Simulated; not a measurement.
# Bilayer VCl2O: surface electronic structure, part 2 of 4

How far below the vacuum do the levels of bilayer VCl2O lie, and where along the normal do they sit?

DFT, PBEsol+U, plane-wave PAW, default files, scalar-relativistic.

So far. Step 2 (The crystal that the slab is cut from): The run ends at a pressure of -3.89 GPa, with forces up to 0.37 eV/Å.

## Step 3: Relaxing the atoms

System of this step: VCl2O. The cell holds 8 atoms: 4 Cl, 2 V and 2 O. Cell: a = 3.518 Å, b = 3.642 Å, c = 24.874 Å, α = 90.0°, β = 90.0°, γ = 90.0°. It derives from VCl2O. How the cell was made: sheets cut from a layered crystal; 2 sheets. Regions: L1, 1 atom (1 Cl); L2, 2 atoms (1 V and 1 O); L3, 1 atom (1 Cl); rest, 4 atoms (2 Cl, 1 V and 1 O). Vacuum lies along c.

The cut or typed positions aren't at rest, and spectra shift with geometry, so the relaxation comes first. A dispersion term is on, which sets the spacing of the sheets.

File input.yaml:

```yaml
crystal:
  lattice:
    - [3.517888, 0.0, 0.0]
    - [0.0, 3.64216, 0.0]
    - [0.0, 0.0, 24.8739443237]
  atoms:
    - { symbol: Cl, position: [0.5, 0.5, 0.698479666] }
    - { symbol: V, position: [0.0, 0.5, 0.631554307], spin: 2.0 }
    - { symbol: O, position: [0.0, 0.0, 0.631554307] }
    - { symbol: Cl, position: [0.5, 0.5, 0.564628947] }
    - { symbol: Cl, position: [0.0, 0.0, 0.435371053] }
    - { symbol: V, position: [0.5, 0.0, 0.368445693], spin: 2.0 }
    - { symbol: O, position: [0.5, 0.5, 0.368445693] }
    - { symbol: Cl, position: [0.0, 0.0, 0.301520334] }
magnetization:
  spin_polarized: true
kpoints:
  mp_grid: { grid: [6, 6, 1] }
scf:
  occupations: { method: fermi_dirac, width: 0.02 }
  n_extra_bands: 8
hamiltonian:
  xc: pbesol
  pseudopotentials: { kind: paw }
  dispersion: d3bj
  hubbard: [{ species: V, l: d, u_eff: 3.25 }]
output:
  forces: true
  write_potential: true
  volumetric_format: []
relax:
  f_tol: 0.03
  max_steps: 45
  cell: { fix: [c, alpha, beta] }
```

Started as:

```bash
> dft run input.yaml --threads 4 --pin off --max-ram 12288MiB --backend cpu --events-out ev --progress --plain --runs-dir out
```

Numbers of over 12 decimals in the logs are rounded to 6 here.

What it wrote:

```text
[...]
Crystal: 8 atoms, lattice volume = 318.703 Å³
Basis set: ecut = 420 eV, 6221 PW (Γ), exchange–correlation on 48×50×360 points (8 copies of the dense FFT grid, shifted against one another)
Bands: 41, of which v1, the nominal top of the filled ones, is band 33 counted from 1 (32 counted from 0)
Symmetry: 8 space group operations
[...]
k-points: 16 of 36
[...]
Starting moments: Σ|m| = 4 μB on 2 of 8 sites
[...]
SCF iter   1: F=—  HF=-11143.009224 eV  |F-HF|=—  |Δ(HF+E_count)|=         —  Δρ=5.48e-2 (↑5.48e-2 ↓4.05e-2)  dr2=2.89e1  dr2_m=9.14e-1  M=2.000 μB ∫|m|=3.012 μB  β_m=0.30  ethr=3.10e-3  ⟨swp⟩=8.8  Hψ=5704  notcnv=0
[...]
SCF iter  24: F=-11138.631286 eV  HF=-11138.631286 eV  |F-HF|=3.86e-9  |Δ(HF+E_count)|=   9.11e-9  Δρ=1.01e-6 (↑1.01e-6 ↓4.45e-7)  dr2=4.75e-9  dr2_m=9.49e-10  M=2.000 μB ∫|m|=3.052 μB  ethr=7.17e-12  ⟨swp⟩=5.9  Hψ=7496  notcnv=0
SCF 1 converged in 24 iterations: F = -11138.631286 eV  dr2 = 4.75e-9
[...]
relax step   1: F+E_penalty+E_count = -11138.63128634 eV  Δ(F+E_penalty+E_count) = +0.000e0 eV  max|allowed force component| = 4.093e-1 eV/Å  Δτ_max = 0.0000 Å  P = -2.529 GPa  Ω = 318.703 Å³  fix = [c, alpha, beta]  reactions: c -1.626 GPa  (24 SCF iters, dr2 threshold 1.00e-7 eV, accepted)
Crystal: 8 atoms, lattice volume = 308.093 Å³
Basis set: ecut = 420 eV, 5981 PW (Γ), exchange–correlation on 48×50×360 points (8 copies of the dense FFT grid, shifted against one another)
[...]
Starting moments: Σ|m| = 4 μB on 2 of 8 sites; this step starts from the density that it was given
[...]
iter 1 solved again at ethr=8.97e-4 eV; its pass at ethr=3.10e-3 eV (dr2=5.92e-1 eV) is discarded
SCF iter   1: F=—  HF=-11138.542085 eV  |F-HF|=—  |Δ(HF+E_count)|=         —  Δρ=2.01e-2 (↑2.01e-2 ↓1.02e-2)  dr2=5.98e-1  dr2_m=4.78e-1  M=2.000 μB ∫|m|=2.919 μB  β_m=0.30  ethr=8.97e-4  ⟨swp⟩=1.1  Hψ=6698  notcnv=0
[...]
spin=Collinear: Resta preconditioning applied to the charge; magnetization (m = ρ↑ − ρ↓) channel mixes plain (no charge-response kernel on spin).
SCF iter   2: F=—  HF=-11138.642104 eV  |F-HF|=—  |Δ(HF+E_count)|=   1.00e-1  Δρ=1.34e-2 (↑1.34e-2 ↓7.62e-3)  dr2=2.04e-1  dr2_m=2.42e-1  M=2.000 μB ∫|m|=2.975 μB  β_m=0.47  ethr=8.97e-4  ⟨swp⟩=2.2  Hψ=2160  notcnv=0
[...]
SCF iter  10: F=-11138.806475 eV  HF=-11138.806475 eV  |F-HF|=6.89e-9  |Δ(HF+E_count)|=   2.75e-7  Δρ=2.32e-6 (↑2.32e-6 ↓1.14e-6)  dr2=3.16e-8  dr2_m=4.50e-9  M=2.000 μB ∫|m|=2.902 μB  ethr=2.50e-10  ⟨swp⟩=6.8  Hψ=8496  notcnv=0
SCF 2 converged in 10 iterations: F = -11138.806475 eV  dr2 = 3.16e-8
relax step   2: F+E_penalty+E_count = -11138.80647503 eV  Δ(F+E_penalty+E_count) = -1.752e-1 eV  max|allowed force component| = 8.349e-2 eV/Å  Δτ_max = 0.1943 Å  P = -0.793 GPa  Ω = 308.093 Å³  energy of the carried Pulay correction = +5.784e-3 eV  fix = [c, alpha, beta]  reactions: c -0.535 GPa  (10 SCF iters, dr2 threshold 8.00e-7 eV, accepted)
Crystal: 8 atoms, lattice volume = 303.374 Å³
Basis set: ecut = 420 eV, 5899 PW (Γ), exchange–correlation on 48×50×360 points (8 copies of the dense FFT grid, shifted against one another)
[...]
SCF iter   9: F=-11138.845272 eV  HF=-11138.845272 eV  |F-HF|=2.13e-8  |Δ(HF+E_count)|=   6.83e-7  Δρ=3.41e-6 (↑2.45e-6 ↓3.41e-6)  dr2=6.07e-8  dr2_m=1.58e-8  M=2.000 μB ∫|m|=2.843 μB  ethr=1.21e-9  ⟨swp⟩=9.9  Hψ=9291  notcnv=0
SCF 3 converged in 9 iterations: F = -11138.845272 eV  dr2 = 6.07e-8
relax step   3: F+E_penalty+E_count = -11138.84527193 eV  Δ(F+E_penalty+E_count) = -3.880e-2 eV  max|allowed force component| = 3.942e-2 eV/Å  Δτ_max = 0.1951 Å  P = +0.149 GPa  Ω = 303.374 Å³  energy of the carried Pulay correction = +8.419e-3 eV  fix = [c, alpha, beta]  reactions: c -0.089 GPa  (9 SCF iters, dr2 threshold 8.00e-7 eV, accepted)
[...]
relax step   4: F+E_penalty+E_count = -11138.84675870 eV  Δ(F+E_penalty+E_count) = -1.487e-3 eV  max|allowed force component| = 2.219e-2 eV/Å  Δτ_max = 0.0392 Å  P = +0.073 GPa  Ω = 305.449 Å³  energy of the carried Pulay correction = +7.255e-3 eV  fix = [c, alpha, beta]  reactions: c +0.072 GPa  (8 SCF iters, dr2 threshold 2.47e-7 eV, accepted)
[...]
relax step   5: F+E_penalty+E_count = -11138.84674682 eV  Δ(F+E_penalty+E_count) = +1.188e-5 eV  max|allowed force component| = 1.475e-2 eV/Å  Δτ_max = 0.0034 Å  P = -0.008 GPa  Ω = 305.789 Å³  energy of the carried Pulay correction = +7.066e-3 eV  fix = [c, alpha, beta]  reactions: c +0.004 GPa  (8 SCF iters, dr2 threshold 1.47e-8 eV, accepted)
[...]
relax step   6: F+E_penalty+E_count = -11138.84148171 eV  Δ(F+E_penalty+E_count) = +5.265e-3 eV  max|allowed force component| = 1.477e-2 eV/Å  Δτ_max = 0.0000 Å  P = -0.042 GPa  Ω = 305.789 Å³  fix = [c, alpha, beta]  reactions: c -0.012 GPa  stress off target by 6.90e-2 GPa on what of the cell is left free  SCF on the basis re-selected at this cell (its energy is not comparable with the rows above)  (7 SCF iters)
[...]
relax step   7: F+E_penalty+E_count = -11138.84176532 eV  Δ(F+E_penalty+E_count) = -2.836e-4 eV  max|allowed force component| = 1.551e-3 eV/Å  Δτ_max = 0.0021 Å  P = -0.002 GPa  Ω = 305.446 Å³  energy of the carried Pulay correction = +1.882e-4 eV  fix = [c, alpha, beta]  reactions: c -0.004 GPa  (8 SCF iters, dr2 threshold 1.19e-8 eV, accepted)
[...]
SCF iter   1: F=—  HF=-11138.841569 eV  |F-HF|=—  |Δ(HF+E_count)|=         —  Δρ=2.06e-6 (↑1.52e-6 ↓2.06e-6)  dr2=1.00e-8  dr2_m=7.94e-10  M=2.000 μB ∫|m|=2.855 μB  β_m=0.30  ethr=6.65e-7  ⟨swp⟩=3.8  Hψ=9712  notcnv=0
eigensolver tolerance schedule: the retry pair's looser diagonalisation over-reported the residual by 43866.30 of it (diagonalisation noise at an unbounded share of the residual, at the tolerance the schedule requests for it); recorded, not acted on — ethr = c·dr2/N_el stays at c = 1.0e-1
[...]
SCF iter   2: F=—  HF=-11138.841628 eV  |F-HF|=—  |Δ(HF+E_count)|=   5.87e-5  Δρ=1.53e-6 (↑1.53e-6 ↓1.02e-6)  dr2=9.24e-9  dr2_m=6.76e-10  M=2.000 μB ∫|m|=2.855 μB  β_m=0.28  ethr=1.52e-11  ⟨swp⟩=4.0  Hψ=3994  notcnv=0
[...]
SCF iter   6: F=-11138.841628 eV  HF=-11138.841628 eV  |F-HF|=6.37e-11  |Δ(HF+E_count)|=  5.28e-11  Δρ=1.31e-7 (↑9.63e-8 ↓1.31e-7)  dr2=3.46e-11  dr2_m=2.31e-11  M=2.000 μB ∫|m|=2.855 μB  ethr=1.00e-12  ⟨swp⟩=5.0  Hψ=6012  notcnv=0
SCF 8 converged in 6 iterations: F = -11138.841628 eV  dr2 = 3.46e-11
relax step   8: F+E_penalty+E_count = -11138.84162822 eV  Δ(F+E_penalty+E_count) = +1.371e-4 eV  max|allowed force component| = 1.558e-3 eV/Å  Δτ_max = 0.0000 Å  P = -0.002 GPa  Ω = 305.446 Å³  fix = [c, alpha, beta]  reactions: c -0.004 GPa  stress off target by 3.29e-3 GPa on what of the cell is left free  SCF on the basis re-selected at this cell (its energy is not comparable with the rows above)  (6 SCF iters)
[...]
WARN: The output density's exchange-correlation potential varies sharply where the density is thin. Do not read a vacuum level from v_tot or v_xc, or from such a field of the output density. On a cell that repeats whose density bears no net charge and no dipole along the vacuum's axis use v_es (v_loc + v_h of the components); under efield.dipole_correction with no amplitude use v_es + v_field, which holds any externa [...]
SCF converged after 6 iterations
Magnetization: 2.0000 μB (34.0000 up, 32.0000 down)
Absolute magnetization: 2.8540 μB (∫|ρ↑−ρ↓|, with the PAW one-centre terms)
[...]
Per-site moments (μB) at R_I (Å): [(-0.027006, 0.982648), (0.821934, 0.736039), (-0.118296, 0.736039), (-0.027257, 0.980393), (-0.027257, 0.980393), (0.821934, 0.736039), (-0.118296, 0.736039), (-0.027006, 0.982648)]
Free energy (F): -11138.841628 eV
[...]
Internal energy: -11138.841628 eV  (E = F + TS)
E sigma→0 (E₀):  -11138.841628 eV
Fermi energy:    -1.421099 eV
[...]
--- Forces (eV/Å), atoms counted from 1 ---
  atom   1  Cl    -0.00000000     0.00000000     0.00086936
  atom   2  V      0.00000000     0.00000000    -0.00155763
  atom   3  O     -0.00000000    -0.00000000     0.00007044
  atom   4  Cl    -0.00000000    -0.00000000     0.00099415
  atom   5  Cl     0.00000000     0.00000000    -0.00099415
  atom   6  V     -0.00000000    -0.00000000     0.00155763
  atom   7  O      0.00000000     0.00000000    -0.00007044
  atom   8  Cl     0.00000000    -0.00000000    -0.00086936
  max |Σ_I F_I| component: 1.08e-19 eV/Å
--- Stress (GPa, compression-positive) ---
       -0.003289      -0.000000       0.000000
       -0.000000       0.000207      -0.000000
        0.000000      -0.000000      -0.004107
  P = ⅓ Tr σ = -0.0024 GPa (-0.024 kbar)
--- Band table (eV; the first three rows and the last of 32) ---
  k-point 0 ↑: bands = [... 29 lower, -2.3851, -2.2430, -2.1788, -2.1310, -1.9756, -0.8197, -0.8193, -0.1511, ... 4 higher]
  k-point 1 ↑: bands = [... 29 lower, -2.7162, -2.6395, -2.6038, -2.1721, -2.0095, 0.0339, 0.0414, 0.1588, ... 4 higher]
  k-point 2 ↑: bands = [... 29 lower, -2.9646, -2.9180, -2.7837, -2.3787, -2.1063, 1.1050, 1.1264, 1.2071, ... 4 higher]
  k-point 15 ↓: bands = [... 29 lower, -3.5509, -2.4922, -2.4922, 2.1601, 2.1601, 2.2353, 2.2353, 2.3337, ... 4 higher]
Occupation matrices written to <dir>
--- The result so far, ahead of a search for a lower minimum behind the relaxation; the run's own can be another ---
--- Relaxed structure (6 steps of the walk, 6 accepted, 2 SCFs on fresh bases) ---
  F+E_penalty+E_count = -11138.84162822 eV   max|allowed force component| = 1.558e-3 eV/Å   (the final SCF, on the basis selected at the relaxed cell)
  cell:  # Å, volume = 305.4461 Å³
    - [3.441001, 0, 0]
    - [0, 3.568659, 0]
    - [0, 0, 24.8739443237]
  atoms:
    - { symbol: Cl, position: [0.500000, 0.5, 0.681393] }
    - { symbol: V, position: [0, 0.5, 0.615155] }
    - { symbol: O, position: [0, 0, 0.614944] }
    - { symbol: Cl, position: [0.500000, 0.5, 0.549234] }
    - { symbol: Cl, position: [0, 0, 0.450766] }
    - { symbol: V, position: [0.500000, 0, 0.384845] }
    - { symbol: O, position: [0.500000, 0.5, 0.385056] }
    - { symbol: Cl, position: [0, 0, 0.318607] }
--- Search for a lower minimum behind the relaxation: the rows below count on from the relaxation's ---
SCF iter   1: F=—  HF=-11142.896502 eV  |F-HF|=—  |Δ(HF+E_count)|=         —  Δρ=5.95e-2 (↑5.95e-2 ↓4.07e-2)  dr2=2.71e1  dr2_m=1.57e0  M=2.000 μB ∫|m|=2.935 μB  β_m=0.30  ethr=3.10e-3  ⟨swp⟩=8.9  Hψ=5846  notcnv=0
[...]
SCF iter  18: F=-11138.841628 eV  HF=-11138.841628 eV  |F-HF|=8.82e-8  |Δ(HF+E_count)|=   5.60e-8  Δρ=1.75e-6 (↑1.75e-6 ↓1.44e-6)  dr2=9.65e-8  dr2_m=1.83e-9  M=2.000 μB ∫|m|=2.855 μB  ethr=1.13e-10  ⟨swp⟩=1.0  Hψ=3707  notcnv=0
SCF 1 converged in 18 iterations: F = -11138.841628 eV  dr2 = 9.65e-8
a single-point calculation of the run's input, under the relaxation's own `scf.mixing.negative_modes` where the relaxation goes by `scf.lower_state_search: light` itself or types `scf.max_iter`, was made at the relaxed geometry, from the atoms, in 18 SCF iterations in all. It converged +0.0 meV from the relaxation's final energy, with moments (-0.03, 0.82, -0.12, -0.03, -0.03, 0.82, -0.12, -0.03 Bohr magnetons, atom by atom), which does not count as lower, and the relaxation's result stands. No further magnetic order was relaxed to its end, and one can end lower (see `relax.adjacent_minimum`).
SCF converged after 6 iterations
Magnetization: 2.0000 μB (34.0000 up, 32.0000 down)
Absolute magnetization: 2.8540 μB (∫|ρ↑−ρ↓|, with the PAW one-centre terms)
[...]
Per-site moments (μB) at R_I (Å): [(-0.027006, 0.982648), (0.821934, 0.736039), (-0.118296, 0.736039), (-0.027257, 0.980393), (-0.027257, 0.980393), (0.821934, 0.736039), (-0.118296, 0.736039), (-0.027006, 0.982648)]
Free energy (F): -11138.841628 eV
[...]
Internal energy: -11138.841628 eV  (E = F + TS)
E sigma→0 (E₀):  -11138.841628 eV
Fermi energy:    -1.421099 eV
[...]
--- Forces (eV/Å), atoms counted from 1 ---
  atom   1  Cl    -0.00000000     0.00000000     0.00086936
  atom   2  V      0.00000000     0.00000000    -0.00155763
  atom   3  O     -0.00000000    -0.00000000     0.00007044
  atom   4  Cl    -0.00000000    -0.00000000     0.00099415
  atom   5  Cl     0.00000000     0.00000000    -0.00099415
  atom   6  V     -0.00000000    -0.00000000     0.00155763
  atom   7  O      0.00000000     0.00000000    -0.00007044
  atom   8  Cl     0.00000000    -0.00000000    -0.00086936
  max |Σ_I F_I| component: 1.08e-19 eV/Å
--- Stress (GPa, compression-positive) ---
       -0.003289      -0.000000       0.000000
       -0.000000       0.000207      -0.000000
        0.000000      -0.000000      -0.004107
  P = ⅓ Tr σ = -0.0024 GPa (-0.024 kbar)
--- Band table (eV; the first three rows and the last of 32) ---
  k-point 0 ↑: bands = [... 29 lower, -2.3851, -2.2430, -2.1788, -2.1310, -1.9756, -0.8197, -0.8193, -0.1511, ... 4 higher]
  k-point 1 ↑: bands = [... 29 lower, -2.7162, -2.6395, -2.6038, -2.1721, -2.0095, 0.0339, 0.0414, 0.1588, ... 4 higher]
  k-point 2 ↑: bands = [... 29 lower, -2.9646, -2.9180, -2.7837, -2.3787, -2.1063, 1.1050, 1.1264, 1.2071, ... 4 higher]
  k-point 15 ↓: bands = [... 29 lower, -3.5509, -2.4922, -2.4922, 2.1601, 2.1601, 2.2353, 2.2353, 2.3337, ... 4 higher]
--- Relaxed structure (6 steps of the walk, 6 accepted, 2 SCFs on fresh bases) ---
[...]
cell:  # Å, volume = 305.4461 Å³
    - [3.441001, 0, 0]
    - [0, 3.568659, 0]
    - [0, 0, 24.8739443237]
  atoms:
    - { symbol: Cl, position: [0.500000, 0.5, 0.681393] }
    - { symbol: V, position: [0, 0.5, 0.615155] }
    - { symbol: O, position: [0, 0, 0.614944] }
    - { symbol: Cl, position: [0.500000, 0.5, 0.549234] }
    - { symbol: Cl, position: [0, 0, 0.450766] }
    - { symbol: V, position: [0.500000, 0, 0.384845] }
    - { symbol: O, position: [0.500000, 0.5, 0.385056] }
    - { symbol: Cl, position: [0, 0, 0.318607] }
```

The job ended after 55 s (4 threads of AMD EPYC 9R14 (Zen 4), shared host; peak memory 1.2 GiB; 3.4 min of CPU time).

Step by step:

| step | energy less that of the first step (eV) | largest force component (eV/Å) | pressure (GPa) | volume (Å³) |
| --- | --- | --- | --- | --- |
| 1 | 0.0000 | 0.4093 | -2.53 | 318.70 |
| 2 | -0.1752 | 0.0835 | -0.79 | 308.09 |
| 3 | -0.2140 | 0.0394 | 0.15 | 303.37 |
| 4 | -0.2155 | 0.0222 | 0.07 | 305.45 |
| 5 | -0.2155 | 0.0148 | -0.01 | 305.79 |
| 6* | -0.2102 | 0.0148 | -0.04 | 305.79 |
| 7 | -0.2105 | 0.0016 | 0.00 | 305.45 |
| 8* | -0.2103 | 0.0016 | 0.00 | 305.45 |
| 8* | -0.2103 | 0.0016 | 0.00 | 305.45 |

Relaxation steps marked * repeat the geometry before them on a plane-wave basis chosen anew for their cell, so energy and pressure can jump there.

The run keeps the 8 symmetry operations that it works with, so distortions that break them were not tested.

| cell as run | before | after | change |
| --- | --- | --- | --- |
| a (Å) | 3.518 | 3.441 | -2.2 % |
| b (Å) | 3.642 | 3.569 | -2.0 % |

The atoms that moved most (Å, along periodic axes as changes of fractional coordinates times the final cell, across vacuum about the mean position):

| atom | dx | dy | dz | length |
| --- | --- | --- | --- | --- |
| Cl1 | 0.000 | 0.000 | -0.425 | 0.425 |
| Cl8 | 0.000 | 0.000 | 0.425 | 0.425 |
| O7 | 0.000 | 0.000 | 0.413 | 0.413 |
| O3 | 0.000 | 0.000 | -0.413 | 0.413 |
| V6 | 0.000 | 0.000 | 0.408 | 0.408 |
| V2 | 0.000 | 0.000 | -0.408 | 0.408 |
| Cl5 | 0.000 | 0.000 | 0.383 | 0.383 |
| Cl4 | 0.000 | 0.000 | -0.383 | 0.383 |

A gap read on the k-mesh alone can miss the band edges.

This step gave:

* free energy: -11138.8416 eV
* Fermi energy: -1.421 eV
* magnetization: 2 μB
* absolute magnetization: 2.854 μB
* site moments: -0.02701, 0.8219, -0.1183, -0.02726, -0.02726, 0.8219, -0.1183, -0.02701 μB
* pressure: -0.002396 GPa
* gap on the k-mesh: 0.8956 eV
* ionisation potential, upper face: 7.407 eV
* upper vacuum level less the lowest empty level (Kohn–Sham affinity): 6.511 eV
* ionisation potential, lower face: 7.407 eV

The relaxation ends with a largest force component of 0.0016 eV/Å.

(Part 2 of 4 ends here.)

[Logs are printed without paths, hosts, clocks, repeated set-up lines and the standing remarks that a program may print on its own settings, such as how far it seeks lower states.]

[Hosts, paths, dates, database ids (printed as entryN), source tags and the programs' standing remarks are cut or masked in the printed files.]

[Maps of the electrostatic potential energy from the program leave out the sawtooth potential of an applied field or a dipole correction, so their vacuum need not be flat; work functions include it.]
